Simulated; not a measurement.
## FeO (Wuestite): parallel and opposed starts

A self-consistent run ends on one state, which hangs on the start. Several orders of FeO (Wuestite) are therefore started and their energies compared.

Calculated with an electronic-structure code; PBE with U = 4.5 eV on Fe d; plane-wave spin-polarised DFT, collinear, PAW, self-consistent single point; PAW set soft_1.

### 1. Starting point

It takes space group Fm-3m (No. 225, cubic). The conventional cell has a = 4.300 Å, b = 4.300 Å, c = 4.300 Å, α = 90.00°, β = 90.00°, γ = 90.00°. Fe has 6 O at 2.15 Å nearest. Nearest to O lie 6 Fe at 2.15 Å. Farther neighbours and most contacts between anions are not listed.

### 2. Start 1: ferro +

A self-consistent run from these starting moments shows which magnetic state they lead to.

All moments start parallel, the simplest order.

The input, input.yaml:

```yaml
crystal:
  lattice:
    - [0.0, 2.15, 2.15]
    - [2.15, 0.0, 2.15]
    - [2.15, 2.15, 0.0]
  atoms:
    - { symbol: Fe, position: [0.0, 0.0, 0.0], spin: 4.0 }
    - { symbol: O, position: [0.5, 0.5, 0.5] }
magnetization:
  spin_polarized: true
kpoints:
  mp_grid: { grid: [10, 10, 10] }
hamiltonian:
  xc: pbe
  hubbard:
    sites: [{ species: Fe, l: d, u_eff: 4.5 }]
    projectors: ortho-atomic
  pseudopotentials: { kind: paw, paw: { folder: soft_1 } }
scf:
  occupations: { method: fermi_dirac, width: 0.05 }
checkpoint:
  write: ground.run
  compress: false
  write_wavefunctions: false
  write_every: 100000
```

Command:

```console
dft run input.yaml --threads 4 --pin off --max-ram 8192MiB --backend cpu --events-out ev --progress --plain --runs-dir out
```

Numbers of over 12 decimals in the logs are rounded to 6 here.

The log of the run:

```text
Engine: dft, aarch64-unknown-linux-gnu
Pseudopotentials: kind: paw
Pseudopotential: Fe, paw, valence charge 16, recommended cutoff 420 eV (normal), soft_1/Fe.paw
Pseudopotential: O, paw, valence charge 6, recommended cutoff 420 eV (normal), soft_1/O.paw
Functional definition: PBE
  parameter kappa = 0.804
  parameter beta = 0.066725
  exchange = pbe_x(kappa = kappa, mu = beta*pi^2/3)
  correlation = pbe_c(beta = beta)
Crystal: 2 atoms, lattice volume = 19.877 Å³
Basis set: ecut = 420 eV, 387 PW (Γ)
Bands: 17, of which v1, the nominal top of the filled ones, is band 11 counted from 1 (10 counted from 0)
Symmetry: 48 space group operations
Space group: Fm-3m (ITA 225), of the structure as read, at distance tolerance 2.7e-5 Å
Magnetic group: BNS 225.116 (UNI 1618), of the structure as read, at distance tolerance 2.7e-5 Å
k-points: 47 of 1000
Non-local potential: Fe, projectors of the file, l = 0: 3, l = 1: 2, l = 2: 3, l = 3: 1
Non-local potential: O, projectors of the file, l = 0: 2, l = 1: 2, l = 2: 1
PAW form: soft (Blöchl's): semilocal exchange-correlation on the pseudo side does not see the compensation charge
PAW one-centre angular grid: Fe, 590 points (default); XC on 64 Gauss nodes
PAW one-centre angular grid: O, 110 points (default); XC on 64 Gauss nodes
Initial density: superposition of atomic densities (chi_scale 0.1, normalization cell, long waves kept (reshape's long-wave potential 0.00 eV rms))
Starting moments: Σ|m| = 4 μB on 1 of 2 sites
Initial wavefunctions: pseudopotential atomic-orbital guess
Functional: x = pbe(κ = 0.804, μ = 0.219515), c = pbe(β = 0.066725)
SCF iter   1: F=—  HF=-5045.229447 eV  |F-HF|=—  |Δ(HF+E_count)|=         —  Δρ=1.03e-1 (↑5.88e-2 ↓1.03e-1)  dr2=3.73e0  dr2_m=2.15e-1  M=4.000 μB ∫|m|=4.000 μB  β_m=0.30  ethr=3.10e-3  ⟨swp⟩=4.4  Hψ=6688  notcnv=0
preconditioner: auto → none  [metal: Δε(μ)=0.059 eV  Ē_g=14.543 eV  σ=0.050 eV  W_gap=0.28  n_scr=8 (ndim 8)  ℏωp=31.2 eV  f_vac=0.000  D(μ)=1.84/eV (n_scr^D=14)  sad-step TF]
SCF iter   2: F=—  HF=-5044.724103 eV  |F-HF|=—  |Δ(HF+E_count)|=   5.05e-1  Δρ=3.34e-2 (↑3.34e-2 ↓3.18e-2)  dr2=4.15e-1  dr2_m=6.97e-2  M=4.002 μB ∫|m|=4.002 μB  β_m=1.00  ethr=3.10e-3  ⟨swp⟩=2.9  Hψ=3695  notcnv=0  defer=36
SCF iter   3: F=—  HF=-5044.859101 eV  |F-HF|=—  |Δ(HF+E_count)|=   1.35e-1  Δρ=1.62e-2 (↑1.62e-2 ↓1.01e-2)  dr2=5.62e-2  dr2_m=6.23e-3  M=4.002 μB ∫|m|=4.011 μB  β_m=1.00  ethr=1.89e-3  ⟨swp⟩=2.0  Hψ=2766  notcnv=0  defer=40
SCF iter   4: F=—  HF=-5044.925400 eV  |F-HF|=—  |Δ(HF+E_count)|=   6.63e-2  Δρ=6.04e-3 (↑6.04e-3 ↓5.32e-3)  dr2=5.48e-3  dr2_m=5.63e-4  M=4.003 μB ∫|m|=4.018 μB  β_m=1.00  ethr=2.56e-4  ⟨swp⟩=2.5  Hψ=2710  notcnv=0  defer=38
SCF iter   5: F=—  HF=-5044.971865 eV  |F-HF|=—  |Δ(HF+E_count)|=   4.65e-2  Δρ=1.64e-3 (↑6.89e-4 ↓1.64e-3)  dr2=8.47e-4  dr2_m=6.66e-5  M=4.002 μB ∫|m|=4.019 μB  β_m=0.30  ethr=2.49e-5  ⟨swp⟩=2.2  Hψ=3082  notcnv=0  defer=38
Mixer restart at iter 5: flushing history
spin-set hold released at iteration 5 (site moments contracting): the magnetisation degrees of freedom join the quasi-Newton model from the next iteration; the mixer history was flushed
SCF iter   6: F=—  HF=-5044.990553 eV  |F-HF|=—  |Δ(HF+E_count)|=   1.87e-2  Δρ=1.08e-3 (↑5.78e-4 ↓1.08e-3)  dr2=3.20e-4  dr2_m=2.75e-5  M=4.002 μB ∫|m|=4.019 μB  β_m=0.65  ethr=3.85e-6  ⟨swp⟩=1.8  Hψ=1935  notcnv=0  defer=38
SCF iter   7: F=—  HF=-5045.010889 eV  |F-HF|=—  |Δ(HF+E_count)|=   2.03e-2  Δρ=1.48e-3 (↑1.17e-3 ↓1.48e-3)  dr2=1.10e-3  dr2_m=1.01e-5  M=4.002 μB ∫|m|=4.020 μB  β_m=0.50  ethr=1.46e-6  ⟨swp⟩=2.0  Hψ=2953  notcnv=0  defer=37
SCF iter   8: F=—  HF=-5045.010648 eV  |F-HF|=—  |Δ(HF+E_count)|=   2.41e-4  Δρ=3.26e-4 (↑9.34e-5 ↓3.26e-4)  dr2=1.71e-5  dr2_m=3.62e-6  M=4.002 μB ∫|m|=4.020 μB  β_m=0.59  ethr=1.46e-6  ⟨swp⟩=2.2  Hψ=2658  notcnv=0  defer=37
SCF iter   9: F=—  HF=-5045.010667 eV  |F-HF|=—  |Δ(HF+E_count)|=   1.85e-5  Δρ=1.20e-4 (↑5.91e-5 ↓1.20e-4)  dr2=1.38e-6  dr2_m=6.42e-7  M=4.002 μB ∫|m|=4.020 μB  β_m=0.74  ethr=7.76e-8  ⟨swp⟩=2.6  Hψ=2486  notcnv=0  defer=37
[...]
SCF 1 converged in 11 iterations: F = -5045.010671 eV  dr2 = 4.07e-9
  greatest PAW one-centre occupation: 1.003 electrons in one spin orbital (limit 2), on the Fe atom at site 0 (counted from 0), in its partial waves of l = 1
Symmetry: 12 space group operations
k-points: 116 of 1000
Initial density: read from a saved state, or passed on in memory by an earlier SCF of this step, an earlier step, the calling program or the single point that the run made first
Starting moments: Σ|m| = 4 μB on 1 of 2 sites; this step starts from the density that it was given
[...]
preconditioner: auto → none  [insulator: Δε(μ)=1.278 eV  Ē_g=14.997 eV  σ=0.050 eV  W_gap=1.00  n_scr=8 (ndim 8)  ℏωp=31.2 eV  f_vac=0.000  D(μ)=0.00/eV (n_scr^D=0)  ε∞_Penn≈5.3]
[...]
SCF 2 converged in 6 iterations: F = -5045.837304 eV  dr2 = 1.23e-8
Symmetry: 8 space group operations
k-points: 171 of 1000
[...]
preconditioner: auto → none  [insulator: Δε(μ)=1.012 eV  Ē_g=14.993 eV  σ=0.050 eV  W_gap=1.00  n_scr=8 (ndim 8)  ℏωp=31.2 eV  f_vac=0.000  D(μ)=0.00/eV (n_scr^D=0)  ε∞_Penn≈5.3]
[...]
SCF iter   4: F=—  HF=-5045.829397 eV  |F-HF|=—  |Δ(HF+E_count)|=   1.22e-4  Δρ=8.79e-5 (↑8.79e-5 ↓7.45e-5)  dr2=1.66e-6  dr2_m=5.10e-7  M=4.000 μB ∫|m|=4.000 μB  ethr=7.97e-7  ⟨swp⟩=1.0  Hψ=13604  notcnv=0
SCF iter   5: F=-5045.829397 eV  HF=-5045.829397 eV  |F-HF|=1.39e-8  |Δ(HF+E_count)|=   4.51e-7  Δρ=1.03e-5 (↑1.03e-5 ↓7.58e-6)  dr2=1.46e-8  dr2_m=7.67e-9  M=4.000 μB ∫|m|=4.000 μB  ethr=4.55e-10  ⟨swp⟩=1.8  Hψ=16551  notcnv=0
SCF iter   6: F=-5045.829397 eV  HF=-5045.829397 eV  |F-HF|=1.38e-8  |Δ(HF+E_count)|=  4.55e-11  Δρ=1.03e-5 (↑1.03e-5 ↓7.57e-6)  dr2=1.45e-8  dr2_m=7.68e-9  M=4.000 μB ∫|m|=4.000 μB  ethr=6.61e-11  ⟨swp⟩=1.1  Hψ=19324  notcnv=0
SCF 3 converged in 6 iterations: F = -5045.829397 eV  dr2 = 1.45e-8
iter 1 solved again at ethr=5.40e-9 eV; its pass at ethr=3.10e-3 eV (dr2=1.19e-6 eV) is discarded
SCF iter   1: F=—  HF=-5045.837304 eV  |F-HF|=—  |Δ(HF+E_count)|=         —  Δρ=1.06e-5 (↑1.06e-5 ↓6.97e-6)  dr2=1.23e-8  dr2_m=8.61e-9  M=4.000 μB ∫|m|=4.006 μB  β_m=0.30  ethr=5.40e-9  ⟨swp⟩=3.0  Hψ=28578  notcnv=0
preconditioner: auto → none  [insulator: Δε(μ)=1.031 eV  Ē_g=14.986 eV  σ=0.050 eV  W_gap=1.00  n_scr=8 (ndim 8)  ℏωp=31.2 eV  f_vac=0.000  D(μ)=0.00/eV (n_scr^D=0)  ε∞_Penn≈5.3]
SCF iter   2: F=-5045.837304 eV  HF=-5045.837304 eV  |F-HF|=1.47e-9  |Δ(HF+E_count)|=   2.19e-9  Δρ=6.11e-6 (↑5.68e-6 ↓6.11e-6)  dr2=1.64e-9  dr2_m=5.43e-9  M=4.000 μB ∫|m|=4.006 μB  ethr=5.60e-11  ⟨swp⟩=4.3  Hψ=11378  notcnv=0
SCF 4 converged in 2 iterations: F = -5045.837304 eV  dr2 = 1.64e-9
Symmetry: 4 space group operations
k-points: 282 of 1000
Initial wavefunctions: those read from a saved state, or passed on in memory by an earlier step or the calling program
iter 1 solved again at ethr=7.45e-12 eV; its pass at ethr=4.55e-6 eV (dr2=1.64e-9 eV) is discarded
SCF iter   1: F=—  HF=-5045.837304 eV  |F-HF|=—  |Δ(HF+E_count)|=         —  Δρ=6.11e-6 (↑5.69e-6 ↓6.11e-6)  dr2=1.64e-9  dr2_m=5.44e-9  M=4.000 μB ∫|m|=4.006 μB  ethr=7.45e-12  ⟨swp⟩=1.0  Hψ=55783  notcnv=0
SCF iter   2: F=—  HF=-5045.837304 eV  |F-HF|=—  |Δ(HF+E_count)|=   1.36e-8  Δρ=3.34e-5 (↑3.34e-5 ↓3.18e-5)  dr2=4.88e-7  dr2_m=1.43e-8  M=4.000 μB ∫|m|=4.006 μB  ethr=4.55e-6  ⟨swp⟩=1.0  Hψ=39634  notcnv=0
SCF iter   3: F=-5045.837304 eV  HF=-5045.837304 eV  |F-HF|=2.88e-9  |Δ(HF+E_count)|=   1.03e-8  Δρ=2.84e-6 (↑2.84e-6 ↓1.68e-6)  dr2=2.61e-9  dr2_m=9.81e-11  M=4.000 μB ∫|m|=4.006 μB  ethr=4.55e-10  ⟨swp⟩=1.0  Hψ=21434  notcnv=0
an SCF along what the orbitals of the run's state read of its open shells (or to have them read: on a GPU, or by another smearing), with 44 of the crystal's symmetry operations given up (282 k-points in place of 47), reached no lower state that the run goes on to. This is no proof of a minimum
SCF converged after 2 iterations
Magnetization: 4.0000 μB (13.0000 up, 9.0000 down)
Absolute magnetization: 4.0050 μB (∫|ρ↑−ρ↓|, with the PAW one-centre terms)
Spin contamination: 0.0052 ħ² per cell (⟨S²⟩ above its minimum at these occupations)
Per-site moments (μB) at R_I (Å): [(3.484163, 0.886875), (0.198299, 0.886875)]
Free energy (F): -5045.837304 eV
Harris-Foulkes:  -5045.837304 eV  (|F-HF|=1.47e-9)
Internal energy: -5045.837304 eV  (E = F + TS)
E sigma→0 (E₀):  -5045.837304 eV
Entropy (-TS):   -0.000000 eV (-0.000 meV/atom)
Fermi energy:    14.326438 eV
--- Per-component energies (eV) ---
  E_band       = -276.332929
  E_kinetic    = 491.104637
  E_local      = -2636.071194  (includes V_loc(G=0)·N_el)
  E_nonlocal   = 352.630411
  E_hartree    = 1065.515288
  E_xc         = -179.292611
  E_vxc        = -229.535325  (∫ρ·V_xc dr)
  E_hubbard    = 0.731743  (on-site DFT+U / exact-exchange correction)
  E_vhub       = -12.660573  (the Hubbard potential's part of the band-sum identity)
  E_paw        = -1548.505169  (= ΣΔE_a)
  E_vpaw       = -372.830518  (= ΣTr[D̂ρ^β])
  E_aug_tail   = -0.000093  (compensation charges beyond the density's cutoff)
  E_ewald      = -2591.950317
  E_smearing   = -0.000000  (= −TS)
  E_closure    = 0.000000  (closes the sum)
  Σ components = -5045.837304   (vs F -5045.837304, Δ=0.00e0)
--- Band table (eV; the first three rows and the last of 232) ---
  k-point 0 ↑: bands = [... 7 lower, 8.7745, 8.7745, 9.5332, 11.1708, 11.1921, 11.1921, 14.7807, 29.7760, ... 2 higher]
  k-point 1 ↑: bands = [... 7 lower, 8.4433, 8.5050, 9.5355, 10.6980, 11.5569, 11.5697, 15.5092, 28.2978, ... 2 higher]
  k-point 2 ↑: bands = [... 7 lower, 7.8642, 8.1431, 9.6104, 10.2203, 12.3047, 12.3167, 16.8600, 26.1356, ... 2 higher]
  k-point 115 ↓: bands = [... 7 lower, 10.0342, 13.4113, 17.2875, 17.2875, 18.9943, 18.9943, 19.4441, 24.4084, ... 2 higher]
Occupation matrices written to <dir>
```

The job ended after 23 s (4 threads of Arm Neoverse V1, shared host; peak memory 0.76 GiB; 87 s of CPU time).

Site moment by atom:

| atom | site moment (μB) |
| --- | --- |
| Fe1 | 3.48 |
| O2 | 0.20 |

The run ends ferromagnetic, with moments up to 3.48 μB.

### 3. Order 2, typed as antiferro q=(0,0,1/2) +−

Wavevectors q are in fractions of the reciprocal vectors of the first cell as typed.

Now an order with opposed moments, at the same cutoff and smearing.

To compare like with like, the orbital state of the lowest run so far is carried over.

The cell is doubled to 4 atoms to hold this order.

The input, input.yaml:

```yaml
crystal:
  lattice:
    - [0.0, 2.15, 2.15]
    - [2.15, 0.0, 2.15]
    - [4.3, 4.3, 0.0]
  atoms:
    - { symbol: Fe, position: [0.0, 0.0, 0.0], spin: 4.0 }
    - { symbol: Fe, position: [0.0, 0.0, 0.5], spin: -4.0 }
    - { symbol: O, position: [0.5, 0.5, 0.25] }
    - { symbol: O, position: [0.5, 0.5, 0.75] }
magnetization:
  spin_polarized: true
kpoints:
  mp_grid: { grid: [10, 10, 5] }
hamiltonian:
  xc: pbe
  hubbard:
    occupation_matrices:
      a0_more:
        matrix:
          - [0.9962, 0.0, 0.0, 0.0, 0.0001]
          - [0.0, 0.9979, -0.0001, 0.0001, 0.0001]
          - [0.0, -0.0001, 0.9979, -0.0001, 0.0001]
          - [0.0, 0.0001, -0.0001, 0.9962, 0.0]
          - [0.0001, 0.0001, 0.0001, 0.0, 0.9979]
      a0_less:
        matrix:
          - [0.113, 0.0029, 0.0029, 0.0, 0.0058]
          - [0.0029, 0.3542, 0.3089, 0.005, -0.3089]
          - [0.0029, 0.3089, 0.3542, -0.005, -0.3089]
          - [0.0, 0.005, -0.005, 0.113, 0.0]
          - [0.0058, -0.3089, -0.3089, 0.0, 0.3542]
    sites:
      - { site: 0, l: d, u_eff: 4.5, starting_ns: [{ spin: up, occupation_matrix: a0_more }, { spin: down, occupation_matrix: a0_less }] }
      - { site: 1, l: d, u_eff: 4.5, starting_ns: [{ spin: up, occupation_matrix: a0_less }, { spin: down, occupation_matrix: a0_more }] }
    projectors: ortho-atomic
  pseudopotentials: { kind: paw, paw: { folder: soft_1 } }
scf:
  occupations: { method: fermi_dirac, width: 0.05 }
  lower_state_search: "off"
checkpoint:
  write: ground.run
  compress: false
  write_wavefunctions: false
  write_every: 100000
```

The log of the run:

```text
Warning: crystal.symmetry: narrowed to the stabiliser of the occupation matrices — unitary ops 12 → 4, anti-unitary 12 → 4; lowered by the specified shells (site 0, l: d), (site 1, l: d); largest admitted image defect 8.9e-16, smallest excluded 6.2e-1 — at a splitting's scale: the group the occupation matrices' own texture admits
[...]
Crystal: 4 atoms, lattice volume = 39.753 Å³
Basis set: ecut = 420 eV, 779 PW (Γ)
Bands: 32, of which v1, the nominal top of the filled ones, is band 22 counted from 1 (21 counted from 0)
Symmetry: 4 space group operations
k-points: 141 of 500
[...]
Starting moments: Σ|m| = 8 μB on 2 of 4 sites
[...]
the translation (0, 0, 0.5) carries every atom to within crystal.symmetry.tolerance of an atom of its element with the starting moment reversed, but both spin channels are solved: the dense FFT box has an odd point count along it
SCF iter   1: F=—  HF=-10092.765641 eV  |F-HF|=—  |Δ(HF+E_count)|=         —  Δρ=1.04e-1 (↑1.04e-1 ↓1.04e-1)  dr2=9.26e0  dr2_m=9.04e-1  M=-0.000 μB ∫|m|=7.005 μB  β_m=0.30  ethr=3.10e-3  ⟨swp⟩=5.2  Hψ=32499  notcnv=0  defer=49
[...]
SCF iter  53: F=—  HF=-10091.777219 eV  |F-HF|=—  |Δ(HF+E_count)|=   3.47e-5  Δρ=3.27e-4 (↑3.27e-4 ↓3.27e-4)  dr2=2.10e-5  dr2_m=1.96e-5  M=-0.000 μB ∫|m|=7.501 μB  ethr=4.65e-10  ⟨swp⟩=1.3  Hψ=35100  notcnv=0
[...]
iteration 53: the SCF's residuals had fallen too slowly under its mixing. It goes on by minimising its free energy, and can end on another state than longer mixing would; under `scf.algorithm: density_mixing` no SCF does so, but by `scf.convergence.dm_fallback`
SCF iter  54: F=—  HF=-10091.777369 eV  |F-HF|=—  |Δ(HF+E_count)|=   1.50e-4  Δρ=6.07e-5 (↑6.07e-5 ↓6.05e-5)  dr2=1.48e-6  dr2_m=5.69e-7  M=0.000 μB ∫|m|=7.501 μB  ethr=4.65e-10  ⟨swp⟩=5.4  Hψ=63463  notcnv=0
[...]
SCF iter  61: F=-10091.792765 eV  HF=-10091.792765 eV  |F-HF|=1.34e-8  |Δ(HF+E_count)|=  6.73e-11  Δρ=6.15e-6 (↑6.09e-6 ↓6.15e-6)  dr2=1.94e-8  dr2_m=2.40e-9  M=-0.000 μB ∫|m|=7.472 μB  ethr=4.42e-11  ⟨swp⟩=2.4  Hψ=35531  notcnv=0
WARN: hamiltonian.hubbard: on 2 of 4 specified blocks the occupation matrix of this SCF's result fails the test of the specified filling. At site 0 ↓ (sites count from 0 in the list of atoms of the cell that this SCF solves) the least filled combination of the orbitals specified full has occupation 0.640, and the fullest combination of the orbitals specified empty has occupation 0.386; the filling counts as kept wher [...]
SCF 1 converged in 61 iterations: F = -10091.792765 eV  dr2 = 1.94e-8
[...]
SCF converged after 61 iterations
Stability not told: the SCF's own minimisation came to no verdict on its close; the lowest value that the minimisation read is 9.9e-3 (residual 3.7e-4): no lower mode is shown, and none is ruled out
Magnetization: -0.0000 μB (22.0000 up, 22.0000 down)
Absolute magnetization: 7.4735 μB (∫|ρ↑−ρ↓|, with the PAW one-centre terms)
[...]
Per-site moments (μB) at R_I (Å): [(3.422042, 0.886875), (-3.422045, 0.886875), (1.480641735921694e-6, 0.886875), (1.4806417359513535e-6, 0.886875)]
Free energy (F): -10091.792765 eV
[...]
Internal energy: -10091.792765 eV  (E = F + TS)
E sigma→0 (E₀):  -10091.792765 eV
Fermi energy:    14.301877 eV
[...]
--- Specified on-site occupations, and those of the state reported ---
  electrons in the specified blocks: 12.5494 specified, 12.6002 found
  site 0 (l=d) ↓: largest change of an orbital's occupation 0.5709; electrons 1.2886 specified, 1.3206 found; spectral distance 0.0269
  site 1 (l=d) ↑: largest change of an orbital's occupation 0.5701; electrons 1.2886 specified, 1.3206 found; spectral distance 0.0269
[...]
--- Band table (eV; the first three rows and the last of 282) ---
  k-point 0 ↑: bands = [... 18 lower, 11.3625, 11.8360, 11.8441, 12.8352, 15.2297, 16.7787, 16.8261, 17.6953, ... 6 higher]
  k-point 1 ↑: bands = [... 18 lower, 10.9834, 12.2603, 12.2647, 12.7713, 15.9276, 16.7399, 16.8108, 17.6198, ... 6 higher]
  k-point 2 ↑: bands = [... 18 lower, 10.8330, 12.4851, 12.6592, 12.7987, 16.6361, 16.7847, 17.2994, 17.4964, ... 6 higher]
  k-point 140 ↓: bands = [... 18 lower, 11.2413, 12.0916, 12.3044, 13.1855, 16.0990, 17.4843, 17.7402, 18.2031, ... 6 higher]
Occupation matrices written to <dir>
```

The job ended after 84 s (4 threads; peak memory 1.2 GiB).

Site moment by atom:

| atom | site moment (μB) |
| --- | --- |
| Fe1 | 3.42 |
| Fe2 | -3.42 |
| O3 | 0.00 |
| O4 | 0.00 |

The program warns that the typed orbital occupations were not kept in this run.

The run ends antiferromagnetic, with moments up to 3.42 μB, 29.5 meV an atom below the first run in free energy.

(Part 1 of 2 ends here.)

[Logs and program files are shortened in this print: banners, set-up blocks, solver, clock and traceback lines can be left out without a mark of their own.]

[Logs are printed without paths, hosts, clocks, repeated set-up lines and the standing remarks that a program may print on its own settings, such as how far it seeks lower states.]

[Hosts, paths, dates, database ids (printed as entryN), source tags and the programs' standing remarks are cut or masked in the printed files.]

[Where a cell is said to come from a database of computed structures, the database is the Materials Project.]
